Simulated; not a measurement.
# Cost against accuracy in the optics of GaSe (model structure), part 2 of 2

Settings are changed, step by step, from a base run on GaSe (model structure). The cell was made here by substitution or stacking, whether or not such a phase is known.

DFT, PBE, plane-wave PAW, default files, scalar-relativistic, independent-particle optical response without local fields.

So far. Step 4 (Settings drawn wide): The static polarisability stays at 3.38 Å, the least direct gap stays at 2.08 eV, the onset stays at 2.08 eV and the strongest peak stays at 3.19 eV, at about the same cost. Step 6 (Uniaxial strain, x -4.0 %): The static polarisability goes from 3.38 to 3.19 Å, the least direct gap goes from 2.08 to 2.07 eV, the onset goes from 2.08 to 2.07 eV and the strongest peak, at 3.19 eV before, now lies at 5.33 eV, at 1.7 times the base run's time.

**7. Spin-orbit coupling**

Spin-orbit coupling splits p, d and f bands, most on heavy atoms, and doubles the states to solve for.

This step: DFT, PBE, plane-wave PAW, default files, with spin-orbit coupling, independent-particle optical response without local fields.

The input, input.yaml:

```yaml
crystal:
  lattice:
    - [5.3415415855, 0.1565804923, 0.0]
    - [-4.0767426293, 3.4549607081, 0.0]
    - [0.0, 0.0, 18.22]
  atoms:
    - { symbol: Se, position: [0.5956445942, 0.4043554058, 0.4116564578] }
    - { symbol: Se, position: [0.1709925558, 0.8290074442, 0.5883435422] }
    - { symbol: Ga, position: [0.003112885, -0.003112885, 0.4838482129] }
    - { symbol: Ga, position: [0.763524265, 0.236475735, 0.5161517871] }
kpoints:
  mp_grid: { grid: [8, 8, 1] }
scf:
  occupations: { method: fixed }
hamiltonian:
  xc: pbe
  pseudopotentials: { kind: paw_fr }
magnetization:
  noncollinear: true
  spin_orbit: true
output:
  optics:
    e_range: [0, 12]
    de: 0.05
    sigma: 0.1
    nscf_kmesh: { grid: [14, 14, 1] }
    bands: { spectra_wanted_up_to: 12 }
```

Run with:

```console
dft run input.yaml --threads 4 --pin off --max-ram 8192MiB --backend cpu --events-out ev --progress --plain --runs-dir out
```

Numbers of over 12 decimals in the logs are rounded to 6 here.

Output:

```text
[...]
Crystal: 4 atoms, lattice volume = 347.877 Å³
Basis set: ecut = 420 eV, 6779 PW (Γ)
Bands: 70, of which v1, the nominal top of the filled ones, is band 58 counted from 1 (57 counted from 0)
[...]
k-points: 21 of 64
[...]
SCF 1 converged in 12 iterations: F = -18506.852650 eV  dr2 = 2.15e-12
[...]
SCF converged after 12 iterations
Magnetization: |M| = 0.0000 μB,  M = (+0.0000, +0.0000, +0.0000) μB
[...]
Free energy (F): -18506.852650 eV
[...]
Fermi energy:    -1.866191 eV
[...]
(head of the table of spectra)
# eps_inf(xx yy zz) = 3.336541 3.211092 2.638317
# eps_inf_bands = all
# eps_inf_summed_bands(xx yy zz) = 3.311822 3.186743 2.613724
# eps_inf_completed(xx yy zz) = 3.336541 3.211092 2.638317
# k_sum = mesh_cells
# eps2_relative_error = 0.0013
# eps_inf_relative_error = 0.0039
# f_sum_n_eff(xx yy zz) = 18.760012 18.788703 18.736070 of n_electrons = 58.000000
# f_sum_n_eff_momentum_only(xx yy zz) = 18.139786 18.258371 18.170540
# n_bands = 152
# n_bands_set_by = photon_energy
# valid_up_to_ev = 17.205068
# evaluated_top_ev = 66.300000
# all_electron_strengths = true
# band_completion = completed
# lanczos_steps = 8
# wanted_up_to_ev = 12.000000
# change_inside_cells = 0.0005 (estimated)
```

Run time: 14 min. Hardware: 4 threads of Intel Xeon Platinum 8488C (Sapphire Rapids), shared host; peak memory 7.1 GiB; 47 min of CPU time.

Read-outs, printed or worked out from the files:

```
static polarisability along x                         : 3.388 Å
onset (0.5 % absorbance, or the direct gap if higher) : 2.052 eV
strongest absorbance peak                             : 3.176 eV
peak absorbance                                       : 16.09 %
least direct gap on the mesh                          : 2.052 eV
bands summed                                          : 152
spectra valid up to                                   : 17.21 eV
program's estimate of the k-sum error in Im epsilon   : 0.13 %
electrons in the f-sum                                : 18.76
```

The absorbance of the free sheet, E ∥ x has structure finer than the step of the table below, so its rows give means over 0.25 eV, whole bins alone (the curve runs from 0 to 12 eV). Peaks (eV: height): base run 3.200: 16.1, 4.200: 12.8, 5.150: 16.0, 6.350: 12.5, 7.500: 10.2, 8.900: 8.70, 11.100: 7.00; spin-orbit coupling 3.200: 15.9, 4.200: 13.0, 5.150: 16.0, 6.350: 12.4, 7.500: 10.1, 8.900: 8.79, 11.050: 6.57.

The runs together, line E ∥ x. The absorbance of the free sheet, E ∥ x by photon energy; means over each step:

```
photon energy (eV)  base run (%)  spin-orbit coupling (%)
              1.50             0                        0
              1.75       0.00146                  0.00387
              2.00         0.851                     1.09
              2.25          3.22                     3.22
              2.50          3.56                     3.53
              2.75          4.24                     4.22
              3.00          7.99                     8.36
              3.25          13.4                     13.2
              3.50          8.30                     8.10
              3.75          7.29                     7.37
              4.00          9.51                     9.51
              4.25          11.4                     11.4
              4.50          7.54                     7.65
              4.75          9.81                     9.63
              5.00          13.1                     13.0
              5.25          14.1                     14.0
              5.50          11.3                     11.3
              5.75          10.0                     10.1
              6.00          11.5                     11.4
              6.25          12.2                     12.1
              6.50          11.9                     12.0
              6.75          9.63                     9.45
              7.00          8.20                     8.29
              7.25          8.21                     8.37
              7.50          9.82                     9.80
              7.75          8.04                     7.71
              8.00          6.14                     6.20
              8.25          5.13                     5.31
              8.50          6.30                     6.24
              8.75          7.90                     7.86
              9.00          7.62                     7.64
              9.25          5.46                     5.51
              9.50          4.87                     4.80
              9.75          4.57                     4.66
             10.00          4.97                     5.00
             10.25          4.77                     4.71
             10.50          4.74                     4.77
             10.75          4.95                     5.04
             11.00          6.15                     6.13
             11.25          5.33                     5.00
             11.50          3.41                     3.57
             11.75          3.09                     3.22
```

The static polarisability goes from 3.38 to 3.39 Å, the least direct gap goes from 2.08 to 2.05 eV, the onset goes from 2.08 to 2.05 eV and the strongest peak goes from 3.19 to 3.18 eV, at 11 times the base run's time.

**8. Line width, 0.2 eV**

Only the lines' width or shape changes, not the transitions.

This step: DFT, PBE, plane-wave PAW, default files, scalar-relativistic, independent-particle optical response without local fields.

Edit input.yaml of step 7 so:

```diff
@@ -16,6 +16,3 @@
   xc: pbe
-  pseudopotentials: { kind: paw_fr }
-magnetization:
-  noncollinear: true
-  spin_orbit: true
+  pseudopotentials: { kind: paw }
 output:
@@ -24,3 +21,3 @@
     de: 0.05
-    sigma: 0.1
+    sigma: 0.2
     nscf_kmesh: { grid: [14, 14, 1] }
```

Output:

```text
[...]
Crystal: 4 atoms, lattice volume = 347.877 Å³
Basis set: ecut = 420 eV, 6779 PW (Γ)
Bands: 35, of which v1, the nominal top of the filled ones, is band 29 counted from 1 (28 counted from 0)
[...]
k-points: 21 of 64
[...]
SCF 1 converged in 10 iterations: F = -18506.363762 eV  dr2 = 1.40e-12
[...]
SCF converged after 10 iterations
Free energy (F): -18506.363762 eV
[...]
Fermi energy:    -1.889677 eV
[...]
(head of the table of spectra)
# eps_inf(xx yy zz) = 3.330874 3.204409 2.639498
# eps_inf_bands = all
# eps_inf_summed_bands(xx yy zz) = 3.307569 3.181115 2.615933
# eps_inf_completed(xx yy zz) = 3.330874 3.204409 2.639498
# k_sum = mesh_cells
# eps2_relative_error = 0.0007
# eps_inf_relative_error = 0.0038
# f_sum_n_eff(xx yy zz) = 18.953266 18.949021 18.888828 of n_electrons = 58.000000
# f_sum_n_eff_momentum_only(xx yy zz) = 18.300648 18.372365 18.285822
# n_bands = 79
# n_bands_set_by = photon_energy
# valid_up_to_ev = 17.514549
# evaluated_top_ev = 66.850000
# all_electron_strengths = true
# band_completion = completed
# lanczos_steps = 8
# wanted_up_to_ev = 12.000000
# change_inside_cells = 0.0003 (estimated)
```

Run time: 80 s. Hardware: 4 threads; peak memory 2.3 GiB.

This step gave:

| Property | Result |
| --- | --- |
| static polarisability along x | 3.380 Å |
| onset (0.5 % absorbance, or the direct gap if higher) | 2.076 eV |
| strongest absorbance peak | 5.167 eV |
| peak absorbance | 14.10 % |
| least direct gap on the mesh | 2.076 eV |
| bands summed | 79 |
| spectra valid up to | 17.51 eV |
| program's estimate of the k-sum error in Im epsilon | 0.07 % |
| electrons in the f-sum | 18.95 |

The absorbance of the free sheet, E ∥ x has structure finer than the step of the table below, so its rows give means over 0.25 eV, whole bins alone (the curve runs from 0 to 12 eV). Peaks (eV: height): base run 3.200: 16.1, 4.200: 12.8, 5.150: 16.0, 6.350: 12.5, 7.500: 10.2, 8.900: 8.70, 11.100: 7.00; line width, 0.2 eV 3.200: 12.7, 4.200: 11.1, 5.150: 14.1, 6.350: 12.2, 8.850: 8.00.

The runs together, line E ∥ x. Absorbance of the free sheet, E ∥ x against photon energy; means over each step:

```
photon energy (eV)  base run (%)  line width, 0.2 eV (%)
              1.50             0                  4.1e-4
              1.75       0.00146                  0.0677
              2.00         0.851                    1.06
              2.25          3.22                    2.90
              2.50          3.56                    3.61
              2.75          4.24                    4.52
              3.00          7.99                    8.56
              3.25          13.4                    12.1
              3.50          8.30                    8.90
              3.75          7.29                    7.72
              4.00          9.51                    9.55
              4.25          11.4                    10.6
              4.50          7.54                    8.38
              4.75          9.81                    9.92
              5.00          13.1                    13.0
              5.25          14.1                    13.6
              5.50          11.3                    11.5
              5.75          10.0                    10.4
              6.00          11.5                    11.3
              6.25          12.2                    12.1
              6.50          11.9                    11.7
              6.75          9.63                    9.79
              7.00          8.20                    8.36
              7.25          8.21                    8.45
              7.50          9.82                    9.34
              7.75          8.04                    8.11
              8.00          6.14                    6.24
              8.25          5.13                    5.39
              8.50          6.30                    6.37
              8.75          7.90                    7.75
              9.00          7.62                    7.34
              9.25          5.46                    5.67
              9.50          4.87                    4.90
              9.75          4.57                    4.67
             10.00          4.97                    4.90
             10.25          4.77                    4.79
             10.50          4.74                    4.74
             10.75          4.95                    5.07
             11.00          6.15                    5.92
             11.25          5.33                    5.23
             11.50          3.41                    3.60
             11.75          3.09                    3.14
```

The static polarisability stays at 3.38 Å, the least direct gap stays at 2.08 eV, the onset stays at 2.08 eV and the strongest peak, at 3.19 eV before, now lies at 5.17 eV (another peak of like height takes the lead), at about the same cost.

**9. The ladder**

Missteps, static runs and runs along another axis are left out of this table.

Times are for 4 threads of Intel Xeon Platinum 8488C (Sapphire Rapids), shared host. The series side by side:

```
no.                        run  strongest absorbance peak (eV)  static polarisability along x (Å)  onset (0.5 % absorbance, or the direct gap if higher) (eV)     time  memory (GiB)
  1                   spectrum                           3.188                              3.376                                                       2.076     76 s           2.3
  2        settings drawn wide                           3.188                              3.376                                                       2.076     82 s           2.4
  3  uniaxial strain, x -4.0 %                           5.333                              3.187                                                       2.067  2.1 min           3.3
  4        spin-orbit coupling                           3.176                              3.388                                                       2.052   14 min           7.1
  5         line width, 0.2 eV                           5.167                              3.380                                                       2.076     80 s           2.3
```

**10. Outcome**

- static polarisability along x: 3.38 Å
- onset (0.5 % absorbance, or the direct gap if higher): 2.08 eV
- strongest absorbance peak: 3.19 eV
- peak absorbance: 16.2 %

The static polarisability, missteps apart, moves most in “uniaxial strain, x -4.0 %” (-6 %). It changes by under 1 % in “spin-orbit coupling”, “line width, 0.2 eV” and “settings drawn wide”. Lines 0.1 eV wide carry a tail of absorption under the direct gap, past the threshold already at 2.00 eV. Excitons and phonon-assisted transitions are missing, and so are local fields; PBE gaps are as a rule too small, which pulls the onset down and the polarisability up. In the base run ε includes the program's bounded estimate of what the bands above those summed add. In the base run the cell is 18.2 Å high, and the in-plane polarisability is (ε − 1) times that height over 4π; a run in another cell uses its own height.

[Logs are printed without paths, hosts, clocks, repeated set-up lines and the standing remarks that a program may print on its own settings, such as how far it seeks lower states.]

[Hosts, paths, dates, database ids (printed as entryN), source tags and the programs' standing remarks are cut or masked in the printed files.]
